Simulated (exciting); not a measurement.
The Cl L₂,₃ edge of atom 3 in Sr2NCl, space group R-3m, with 6 Sr at 3.10 Å (distorted octahedral, site symmetry -3m), was computed at 2 levels: exchange and screened direct term (singlet BSE) and independent particles. Common settings: exciting, all-electron LAPW+lo, LDA, 3×3×3 shifted k points, 42 conduction bands, |G+q| up to 3 bohr⁻¹ (2.5 in the exchange term), full RPA screening with nempty = 71, Lorentzian half width 0.45 eV.

Energy from the Kohn–Sham onset, core level to the lowest empty state found on the meshes used; all runs on one relative scale:

```tsv
E (eV)	run 1	run 2
-4.0	0.01	0.02
-3.5	0.01	0.02
-3.0	0.01	0.03
-2.5	0.01	0.04
-2.0	0.01	0.05
-1.5	0.02	0.09
-1.0	0.02	0.18
-0.5	0.02	0.30
0.0	0.04	0.30
0.5	0.06	0.36
1.0	0.08	0.50
1.5	0.13	0.62
2.0	0.16	0.54
2.5	0.18	0.44
3.0	0.22	0.47
3.5	0.25	0.48
4.0	0.26	0.41
4.5	0.27	0.40
5.0	0.26	0.45
5.5	0.25	0.57
6.0	0.24	0.70
6.5	0.24	0.79
7.0	0.24	0.82
7.5	0.25	0.80
8.0	0.31	0.78
8.5	0.40	0.80
9.0	0.49	0.90
9.5	0.53	0.96
10.0	0.58	0.89
10.5	0.61	0.84
11.0	0.69	0.85
11.5	0.75	0.81
12.0	0.78	0.78
12.5	0.76	0.71
13.0	0.84	0.62
13.5	0.90	0.60
14.0	0.81	0.60
14.5	0.84	0.54
15.0	0.87	0.48
15.5	0.80	0.49
16.0	0.73	0.46
16.5	0.72	0.45
17.0	0.65	0.46
17.5	0.64	0.45
18.0	0.61	0.45
18.5	0.58	0.49
19.0	0.58	0.51
19.5	0.62	0.53
20.0	0.67	0.57
20.5	0.73	0.56
```

Which run is which, and why?

Run 1: independent particles; highest local maximum in the window at 13.4 eV. Run 2: exchange and screened direct term (singlet BSE); highest local maximum in the window at 9.4 eV. The attractive direct term pulls weight down: the curves pass 0.14 at 1.7 and -1.1 eV in the order of the runs. Fine structure above the first lines is partly noise of the 27-point mesh.

Wall times in the study that this comes from, which may hold more runs than are used here (exciting, LDA, LAPW, Sr2NCl, 4 atoms, k-mesh 3×3×3), on shared hosts:

| run | empty bands | hardware | runs | wall time |
| --- | --- | --- | --- | --- |
| SCF | – | 4 MPI ranks of Arm Neoverse V2 | 2 | 22 s each |
| core-level BSE | 42 | 4 MPI ranks of Arm Neoverse V2 | 1 | 27 min |
| independent-particle core spectrum, from stored matrix elements | 42 | 4 threads of Arm Neoverse V2 | 1 | 1.5 s |

Each time is that of one step. Some steps read the files of earlier runs, which need not all be listed here.

[Banner, clock and machine lines of the logs are left out without a mark of their own.]

[Logs are printed without paths, hosts, clocks, repeated set-up lines and the standing remarks that a program may print on its own settings, such as how far it seeks lower states.]

[Hosts, paths, dates, database ids (printed as entryN), source tags and the programs' standing remarks are cut or masked in the printed files.]
